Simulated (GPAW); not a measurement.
# Monolayer T-HfTe2: surface electronic structure, part 3 of 3

How far below the vacuum do the levels of monolayer T-HfTe2 lie, and where along the normal do they sit? Spin–orbit coupling is left out of the bands unless a step names it.

What experiments report for this system:
- Band energy, lower Te 5p valence band against Fermi level: -0.57 eV (ARPES; single layer grown by MBE on HOPG; 10 K; Measured in the low-temperature CDW state, relative to the Fermi level rather than the valence band top; passing remark). “Observation of possible excitonic charge density waves and metal-insulator transitions in atomically thin semimetals”, 2024, arxiv:2401.13886.

GPAW 26.7.0; DFT, LDA, PAW datasets of GPAW, plane waves, scalar-relativistic.

So far, work function, upper face (eV): step 3 (relaxing the atoms) 4.97.

## (4) Layer-resolved bands, DOS and potential

The main run: bands along the zone's path, the DOS and the planar potential.

Contents of run.py:

```python
import json
import numpy as np
from ase import Atoms
from ase.parallel import paropen
from gpaw import GPAW, PW, FermiDirac, Mixer, MixerDif, setup_paths

atoms = Atoms(['Te', 'Hf', 'Te'],
              cell=[[3.825947, -1e-06, 0.0], [-1.912974, 3.313367, 0.0], [0.0, 0.0, 18.478216]],
              scaled_positions=[[0.333334, 0.666667, 0.596079], [0.0, 0.0, 0.5], [0.666666, 0.333333, 0.403921]],
              pbc=(True, True, True))
params = dict(mode=PW(420),
              xc='LDA',
              kpts={'size': (12, 12, 1), 'gamma': True},
              occupations=FermiDirac(0.05),
              nbands=-8,
              maxiter=200,
              txt='gs.txt',
              mixer=Mixer(0.05, 8, 80))
atoms.calc = calc = GPAW(**params)
atoms.get_potential_energy()
ef = calc.get_fermi_level()
nk, ns = len(calc.get_ibz_k_points()), calc.get_number_of_spins()
out = dict(free=atoms.get_potential_energy(force_consistent=True), ef=ef, nel=calc.get_number_of_electrons(), cell=atoms.cell[:], frac=atoms.get_scaled_positions(wrap=False),
           eig=[[calc.get_eigenvalues(k, s) for k in range(nk)] for s in range(ns)], forces=atoms.get_forces(apply_constraint=False))
out['v'] = calc.get_electrostatic_potential().mean(axis=(0, 1))
out['site_potential'] = calc.get_atomic_electrostatic_potentials()
dos = calc.dos(shift_fermi_level=False)
e = ef + np.arange(-30, 12, 0.05)
out['e'], out['dos'] = e - ef, dos.raw_dos(e, width=0.15)
kpts = [[0.333333, 0.333333, 0.0], [0.316667, 0.316667, 0.0], [0.3, 0.3, 0.0], [0.283333, 0.283333, 0.0], ..., [0.35, 0.3, 0.0]]  # list cut here
bands = calc.fixed_density(kpts=kpts, symmetry='off', txt='bands.txt', convergence={'bands': -2})
out['band_e'] = [[bands.get_eigenvalues(k, s) for k in range(len(kpts))] for s in range(ns)]
bands.write('bands.gpw', mode='all')
with paropen('out.json', 'w') as f:
    json.dump(out, f, default=lambda a: a.tolist())
```

Launch:

```sh
$ OMP_NUM_THREADS=1 mpirun -n 4 gpaw python run.py > run.log
```

Numbers of over 12 decimals in the logs are rounded to 6 here.

The log of the run:

```text
__  _  _
 | _ |_)|_||  |
 |__||  | ||/\| - 26.7.0

units:  Angstrom and eV
cores:  4
OpenMP: True

Versions:

Paths:

Git-hashes:

OMP_NUM_THREADS: 1

Environment variables:
  GPAW_CPUPY:          False
  GPAW_DEBUG:          False
  GPAW_MPI_BACKEND:    cgpaw
  GPAW_MPI_OPTIONS:    None
  GPAW_NO_C_EXTENSION: False
  GPAW_NO_GPU_MPI:     False
  GPAW_TRACE:          False
  GPAW_USE_GPUS:       False

Input parameters:
  mode=PW(ecut=420.0),
  kpts=MonkhorstPack(size=(12, 12, 1), gamma=True),
  maxiter=200,
  mixer=Pulay(name='pulay', nmaxold=8, beta=0.05, weight=80, sigma=0.015, g_ss=None),
  nbands=-8,
  occupations=Occupations(name='fermi-dirac', width=0.05, fixmagmom=False),
  xc=XC(name='LDA')

Diagonalizing LCAO Hamiltonian
Converting LCAO to pw mode

         Te

       Hf

             Te

Atoms  # Å, Bohr magnetons
|   | symbol |        x |        y |         z |    initial magnetic moments |
|---|--------|----------|----------|-----------|-----------------------------|
| 0 |     Te | 0.000002 | 2.208912 | 11.014477 | ( 0.0000,  0.0000,  0.0000) |
| 1 |     Hf | 0.000000 | 0.000000 |  9.239108 | ( 0.0000,  0.0000,  0.0000) |
| 2 |     Te | 1.912971 | 1.104454 |  7.463739 | ( 0.0000,  0.0000,  0.0000) |

Unit cell  # Å
| periodic |         x |         y |         z |   lengths |     angles |
|----------|-----------|-----------|-----------|-----------|------------|
|      yes |  3.825947 | -0.000001 |  0.000000 |  3.825947 |  90.000000 |
|      yes | -1.912974 |  3.313367 |  0.000000 |  3.825947 |  90.000000 |
|      yes |  0.000000 |  0.000000 | 18.478216 | 18.478216 | 120.000024 |

Number of symmetries: 2
Symmetry operations  # r_c * U_cc + t_c -> r_c
|   | kind |            matrix            |
|---|------|------------------------------|
| 0 |  E   |  1, 0, 0,  0, 1, 0,  0, 0, 1 |
| 1 |  i   | -1, 0, 0,  0,-1, 0,  0, 0,-1 |

BZ-sampling:
  Number of BZ points: 144
  Number of IBZ points: 74

  Monkhorst-Pack size: [12, 12, 1]
  Monkhorst-Pack shift: [0.041667, 0.041667, 0.0]

K-points  # in reciprocal-cell coordinates
|     |                                coordinates |     weight |
|-----|--------------------------------------------|------------|
|   0 | ( -0.00000000,  -0.00000000,   0.00000000) | 0.00694444 |
|   1 | ( -0.00000000,   0.08333333,   0.00000000) | 0.01388889 |
|   2 | ( -0.00000000,   0.16666667,   0.00000000) | 0.01388889 |
|   3 | ( -0.00000000,   0.25000000,   0.00000000) | 0.01388889 |
|   4 | ( -0.00000000,   0.33333333,   0.00000000) | 0.01388889 |
|   5 | ( -0.00000000,   0.41666667,   0.00000000) | 0.01388889 |
|   6 | ( -0.00000000,   0.50000000,   0.00000000) | 0.00694444 |
|   7 | (  0.08333333,  -0.41666667,   0.00000000) | 0.01388889 |
|   8 | (  0.08333333,  -0.33333333,   0.00000000) | 0.01388889 |
|   9 | (  0.08333333,  -0.25000000,   0.00000000) | 0.01388889 |
| ... |                                            |            |
|  73 | (  0.50000000,   0.50000000,   0.00000000) | 0.00694444 |

Plane wave coefficients: 4619
Cutoff: 420.0 eV

Spin-components: 1 (collinear spins)
Bands:           20
Projectors:      16
Spin-degeneracy: 2
Datatype:        complex128

  Storage: CPU
  Wave functions: 109_141_120 bytes (27_285_280 per core)
  Projectors: 125_512_288 bytes (31_378_072 per core)

Parallelization:
  kpt:    4
  domain: 1
  band:   1

Density:
  Valence electrons: 24.0
  Components: 1
  Grid points: [20 20 90]
  Charge: 0.0  # |e|

Potential:
  Grid points: [20 20 90]

species:
  Te:
    name:    Tellurium
    Z:       52.0
    valence: 6
    core:    46
    charge:  0.0  # [|e|]
    file:    Te.LDA.gz
    compensation charges:
      type: gauss
      rc: 0.36  # [Å]
      lmax: 2
    cutoffs:
      filter: 2.09  # [Å]
      core: 3.17  # [Å]
    projectors
    | kind |    occ | energy [eV] | rcut [Å] |
    |------|--------|-------------|----------|
    |   5s |  2.000 |     -15.337 |    1.180 |
    |   5p |  4.000 |      -6.113 |    1.196 |
    |    s |        |      11.875 |    1.180 |
    |    p |        |      21.098 |    1.196 |
    |    d |        |       0.000 |    1.238 |

    Using partial waves for Te as LCAO basis

  Hf:
    name:    Hafnium
    Z:       72.0
    valence: 12
    core:    60
    charge:  0.0  # [|e|]
    file:    Hf.LDA.gz
    compensation charges:
      type: gauss
      rc: 0.41  # [Å]
      lmax: 2
    cutoffs:
      filter: 2.36  # [Å]
      core: 4.02  # [Å]
    projectors
    | kind |    occ | energy [eV] | rcut [Å] |
    |------|--------|-------------|----------|
    |   5s |  2.000 |     -66.988 |    1.397 |
    |   6s |  2.000 |      -5.250 |    1.397 |
    |   5p |  6.000 |     -35.740 |    1.307 |
    |   6p |  0.000 |      -1.470 |    1.307 |
    |   5d |  2.000 |      -2.880 |    1.334 |
    |    d |        |      24.331 |    1.334 |

    Using partial waves for Hf as LCAO basis

Reference energy: -778916.320775  # eV

eigensolver:
  PPCG
  Converge bands: occupied
  niter=2

density mixing:
  Pulay-Mixer
  Linear mixing parameters: 0.05
  Old densities: 8
  Fourier metric: weight=80, sigma=0.015

occupation numbers:
  Fermi-Dirac:
    width: 0.0500  # eV

poisson solver:
  ecut: 3360.0  # eV

xc functional:
  name: None

Initialization done in: 2.793 s

convergence criteria:
- Maximum [total energy] change in last 3 cyles: 0.0005 eV / valence electron
- Maximum integral of absolute [dens]ity change: 0.0001 electrons / valence electron
- Maximum integral of absolute [eigenst]ate change: 4e-08 eV^2 / valence electron
maximum number of iterations: 200

SCF iterations
|iter     |     time |      energy | eigst |  dens |
|---------|----------|-------------|-------|-------|
|iter:   1|       0s |  -18.532352 | -0.13 |       |
|iter:   2|       2s |  -18.499362 | -1.87 | -1.18 |
|iter:   3|       4s |  -18.323564 | -1.64 | -1.22 |
|iter:   4|       6s |  -18.315938 | -2.47 | -1.49 |
|iter:   5|       7s |  -18.312642c| -3.45 | -1.65 |
|iter:   6|       9s |  -18.319396c| -2.91 | -1.79 |
|iter:   7|      11s |  -18.312493c| -3.38 | -2.10 |
|iter:   8|      12s |  -18.311636c| -4.17 | -2.47 |
|iter:   9|      14s |  -18.311191c| -4.38 | -2.69 |
|iter:  10|      16s |  -18.311189c| -5.26 | -3.58 |
|iter:  11|      17s |  -18.311188c| -5.71 | -3.71 |
|iter:  12|      19s |  -18.311188c| -6.30 | -4.45c|
|iter:  13|      20s |  -18.311188c| -6.79 | -4.52c|
|iter:  14|      22s |  -18.311188c| -7.23 | -5.11c|
|iter:  15|      23s |  -18.311188c| -7.59c| -5.47c|

Converged in 15 steps
SCF loop duration: 23.911 s (1.594 s/step)
Energy contributions relative to reference atoms: (reference = -778916.320775)

Energy contributions:
  Kinetic:          31.469538
  Coulomb:         -31.237846
  Zero:             -0.224547
  External:          0.000000
  Xc:              -18.315452
  Entropy:          -0.005761
  Spinorbit:         0.000000
  ----------------------------
  Free energy:     -18.314068
  Extrapolated:    -18.311188

dipole moment: (-6.957578, -12.050876, -0.000609)  # |e|*Ang

Fermi level: -0.684
Eigenvalues  # (at kpt = [-0.000, -0.000, 0.000])
| band index |      eig [eV] | occ [0-2] |
|------------|---------------|-----------|
|          0 |       -63.083 |     2.000 |
|        ... |               |           |
|          2 |       -31.907 |     2.000 |
|          3 |       -31.907 |     2.000 |
|          4 |       -12.937 |     2.000 |
|          5 |       -11.880 |     2.000 |
|          6 |        -5.393 |     2.000 |
|          7 |        -2.571 |     2.000 |
|          8 |        -2.571 |     2.000 |
|          9 |        -2.257 |     2.000 |
|         10 |         0.032 |     0.000 |
|         11 |         0.032 |     0.000 |
|         12 |         0.244 |     0.000 |
|         13 |         0.356 |     0.000 |
|         14 |         0.356 |     0.000 |
|         15 |         3.366 |     0.000 |
|         16 |         3.832 |     0.000 |
|         17 |         3.832 |     0.000 |
|        ... |               |           |
|         19 |         4.474 |     0.000 |

No gap
No difference between direct/indirect transitions

Forces  # eV/Ang
|        x |        y |        z |
|----------|----------|----------|
| -0.00001 | -0.00000 | -0.01007 |  # Te   0
|  0.00000 |  0.00000 |  0.00000 |  # Hf   1
|  0.00001 |  0.00000 |  0.01007 |  # Te   2

Force computation time: 0.119  # s
```

The job ended after 40 s (4 MPI ranks of Intel Xeon 6975P-C (Granite Rapids), shared host).

Numbers from this step:

```
Fermi energy           : -0.6841 eV
DOS at the Fermi level : 0.696 states/eV/cell
```

A(k,E), total over k along the path and E. Zero: Fermi level.

Values in eV⁻¹, 12 rows by 16 columns, each cell a mean:
```
0.05 0.08 0.32 1.24 1.26 1.39 4.47 2.16 1.23 0.40 0.07 0.05 0.05 0.53 0.80 0.06
0.03 0.03 0.04 0.06 0.12 1.43 0.96 1.73 0.85 1.06 1.29 1.26 1.25 0.78 0.04 0.03
0.03 0.04 0.07 0.78 1.45 1.08 0.10 0.46 1.41 1.51 1.34 1.37 1.22 0.12 0.04 0.03
0.09 0.36 1.28 1.55 2.31 1.56 1.36 1.36 1.84 1.34 1.36 0.80 0.54 1.17 0.15 0.09
2.53 2.22 2.18 1.91 1.38 1.91 2.27 2.25 1.46 1.70 1.27 1.89 2.33 2.61 2.99 2.55
1.23 2.36 1.76 1.32 1.20 0.61 0.06 0.19 1.18 1.27 1.35 1.35 1.27 1.38 1.92 1.26
2.53 1.69 1.77 2.21 0.34 0.05 0.04 0.04 0.10 1.22 1.61 1.27 1.22 1.32 1.33 2.41
1.40 1.34 0.86 0.22 1.10 1.12 0.96 1.11 1.26 0.71 1.04 0.44 0.16 0.16 0.62 1.29
0.06 0.07 0.04 0.03 0.03 0.10 0.31 0.19 0.05 0.03 0.05 0.96 1.22 1.21 0.74 0.07
0.02 0.02 0.01 0.01 0.01 0.02 0.02 0.02 0.01 0.01 0.02 0.03 0.06 0.05 0.03 0.02
0.01 0.01 0.01 0.01 0.01 0.01 0.01 0.01 0.01 0.01 0.01 0.01 0.01 0.01 0.01 0.01
0.01 0.01 0.01 0.01 0.01 0.01 0.00 0.00 0.00 0.01 0.01 0.01 0.01 0.01 0.01 0.01
```
Columns: k along the path (Å⁻¹) from 0 to 2.59; rows upwards: E (eV) from -7.7 to 1.19.

A(k,E), top over k along the path and E. Zero: Fermi level.

Ten even steps from '_' (0.00 eV⁻¹) to '@' (1.26 eV⁻¹), each cell a mean:
```
__________..::::::::::++**++::..____________________....____
______________________==@@++....::..______________::..______
____________________--**__====..__..::::..______::__________
__________________::==______----::______..::::::____________
______________::==::::______....::====------::::____________
__________::++====##--______::****++==::----------__________
______..==--::====::::==--==::::--__--++--______::::________
__..--==..--##==--------++==----++==----++**++++++%%**--..__
%%%%++--****..::::__::::__::::____--____..----======**##@@%%
****##@@++__..::__::..______..::__..::____----====++**++****
____------==--::--______________--::--====::__________--..__
..==::__..--==::__________________..--++::____________..--..
%%++====++**==--__________________::==::--++++++++**++==++%%
==----==--____..--::__________::==::__::..______________::==
__..::____________..--==--==--::________::::________..==::__
__________________________________________::==--==----______
____________________________________________________________
____________________________________________________________
____________________________________________________________
____________________________________________________________
____________________________________________________________
____________________________________________________________
```
Columns: k along the path (Å⁻¹) from 0 to 2.59; rows upwards: E (eV) from -7.7 to 1.19.

A(k,E), middle over k along the path and E. Zero: Fermi level.

Ten even steps from '0' (0.00 eV⁻¹) to '9' (1.78 eV⁻¹), each cell a mean:
```
000002443335962100000000002200
000000000001110232000000021000
000000000011011001332000200000
000000000110000110001232000000
000000001000000001110000000000
000000001100000100000000000000
000010011001110000010000000000
001100221334643332211222222100
442011000022022000000111111344
001420000210001200000223333100
000022112000000021123100000100
010001210000000001220000000010
222122330000000001310100000112
000110013200000231010000000000
000000000134343100001000000100
000000000000000000000011110000
000000000000000000000000000000
000000000000000000000000000000
000000000000000000000000000000
000000000000000000000000000000
000000000000000000000000000000
000000000000000000000000000000
```
Columns: k along the path (Å⁻¹) from 0 to 2.59; rows upwards: E (eV) from -7.7 to 1.19.

Peaks of A(k,E) at the labelled points: for each region the eleven nearest the zero at most, each over 6 % of that point's highest, and the highest may be left out; weight and spread sum the levels within three half widths or 0.3 eV, so near peaks share levels. Peaks of the spectral function, the first 40 of 49 rows:

```csv
point,weight on,E (eV),A (1/eV),weight near the peak,rms spread of levels (eV)
K,total,-4.32,6.495,1,0
K,total,-3.8,12.81,2,0
K,total,-2.6,6.437,1,0
K,total,-2.2,12.81,2,0
K,top,-4.32,1.796,0.277,0
K,top,-3.8,3.386,0.528,0
K,top,-2.6,2.405,0.377,0
K,top,-2.2,3.507,0.546,0
K,middle,-4.32,0.497,0.075,0
K,middle,-3.8,1.602,0.251,0
K,middle,-2.2,2.865,0.451,0
Γ,total,-4.7,6.191,1,0
Γ,total,-1.88,12.69,2,0
Γ,total,-1.58,6.581,1,0
Γ,total,0.72,13.3,3,0.1
Γ,total,0.94,9.192,5,0.147
Γ,total,1.04,14.1,3,0.053
Γ,top,-4.7,1.565,0.253,0
Γ,top,-1.88,2.079,0.324,0
Γ,top,-1.58,1.934,0.301,0
Γ,top,0.72,4.538,0.911,0.089
Γ,top,0.92,1.648,1.032,0.122
Γ,top,1.04,1.097,0.328,0.054
Γ,middle,-4.7,2.113,0.341,0
Γ,middle,-1.88,3.972,0.632,0
Γ,middle,-1.58,0.611,0.081,0
Γ,middle,0.72,0.5,0.232,0.087
Γ,middle,1.04,5.519,1.018,0.043
M,total,-5.24,6.289,1,0
M,total,-3.86,6.386,1,0
M,total,-2.7,6.399,1,0
M,total,-2.14,6.417,1,0
M,total,-1.82,6.573,1,0
M,total,-0.82,6.411,1,0
M,total,-0.1,6.292,1,0
M,top,-5.24,1.617,0.257,0
M,top,-3.86,2.163,0.339,0
M,top,-2.7,1.635,0.255,0
M,top,-2.14,1.533,0.237,0
M,top,-1.82,1.922,0.294,0
```

From the Fermi level. Table of planar mean, electrostatic potential by z:

```csv
z (Å),"planar mean, electrostatic potential (eV)"
0.0,4.97
0.5,4.97
1.0,4.97
1.5,4.97
2.0,4.97
2.5,4.97
3.0,4.97
3.5,4.97
4.0,4.97
4.5,4.96
5.0,4.93
5.5,4.76
6.0,4.08
6.5,1.35
7.0,-7.59
7.5,-16.7
8.0,-7.68
8.5,-5.02
9.0,-13.1
9.5,-12.7
10.0,-4.87
10.5,-8.12
11.0,-16.7
11.5,-7.01
12.0,1.57
12.5,4.14
13.0,4.78
13.5,4.93
14.0,4.96
14.5,4.97
15.0,4.97
15.5,4.97
16.0,4.97
16.5,4.97
17.0,4.97
17.5,4.97
18.0,4.97
```

The DOS has structure finer than the step of the table below, so its rows give means over 0.5 eV, whole bins alone (the curve runs from -13.6 to 4.25 eV). Peaks (eV: height): -10.65: 4.90, -3.75: 4.51, -2.25: 4.63, -1.85: 4.91, 2.25: 2.67, 2.75: 3.81, 3.65: 3.95.

The DOS by E, zero at the Fermi level; means over each step:

```csv
E (eV),DOS (states/eV/cell)
-13.0,0
-12.5,0.0585
-12.0,0.600
-11.5,0.906
-11.0,3.32
-10.5,3.10
-10.0,0.0180
-9.5,0
-9.0,0
-8.5,0
-8.0,0
-7.5,0
-7.0,0
-6.5,0
-6.0,0
-5.5,0.0636
-5.0,0.857
-4.5,1.68
-4.0,2.75
-3.5,2.19
-3.0,2.44
-2.5,3.62
-2.0,4.28
-1.5,2.91
-1.0,2.06
-0.5,0.764
0.0,0.752
0.5,1.40
1.0,1.70
1.5,1.61
2.0,2.28
2.5,2.74
3.0,2.08
3.5,2.89
4.0,2.26
```

Electrostatic potential energy averaged over the atom's compensation charge by atom:

```csv
atom,electrostatic potential energy averaged over the atom's compensation charge (eV)
Te1,-133
Hf2,-95
Te3,-133
```

States with weight above 0.08 nearest the zero at K of the zone, within the window kept, -5.2 to 1.2 eV (levels that the program groups as degenerate share a row):

```csv
E (eV),"weight, total","weight, top","weight, middle"
-4.32,1.00,0.28,0.07
-3.80,2.00,0.53,0.25
-2.61,1.00,0.38,0.01
-2.20,2.00,0.55,0.45
```

States with weight above 0.08 nearest the zero at Γ of the zone, within the window kept, -5.2 to 1.2 eV (levels that the program groups as degenerate share a row):

```csv
E (eV),"weight, total","weight, top","weight, middle"
-4.71,1.00,0.25,0.34
-1.89,2.00,0.32,0.63
-1.57,1.00,0.30,0.08
0.72,2.00,0.70,0.05
0.93,1.00,0.21,0.18
1.04,2.00,0.12,0.83
```

States with weight above 0.08 nearest the zero at M of the zone, within the window kept, -5.2 to 1.2 eV (levels that the program groups as degenerate share a row):

```csv
E (eV),"weight, total","weight, top","weight, middle"
-5.23,1.00,0.26,0.13
-3.86,1.00,0.34,0.06
-2.71,1.00,0.26,0.27
-2.13,1.00,0.24,0.12
-1.82,1.00,0.29,0.18
-0.82,1.00,0.32,0.06
-0.09,1.00,0.17,0.26
```

The largest force component on a free atom is 0.010 eV/Å, so the atoms are at rest for these settings too.

## (5) Results

```yaml
work_function: 4.97 eV
```

The Fermi level of monolayer T-HfTe2 lies 4.97 eV below the vacuum. No difference from the measured values is worked out, since they weren't matched one to one with these outputs. Small or evenly spaced maxima in the DOS and spectra can be ripples of the k-mesh. Spin–orbit coupling is left out, which matters for the heavy atoms here.

[Logs are printed without paths, hosts, clocks, repeated set-up lines and the standing remarks that a program may print on its own settings, such as how far it seeks lower states.]

[Hosts, paths, dates, database ids (printed as entryN), source tags and the programs' standing remarks are cut or masked in the printed files.]

[Maps of the electrostatic potential energy from the unnamed code leave out the sawtooth potential of an applied field or a dipole correction, so their vacuum need not be flat; work functions include it.]
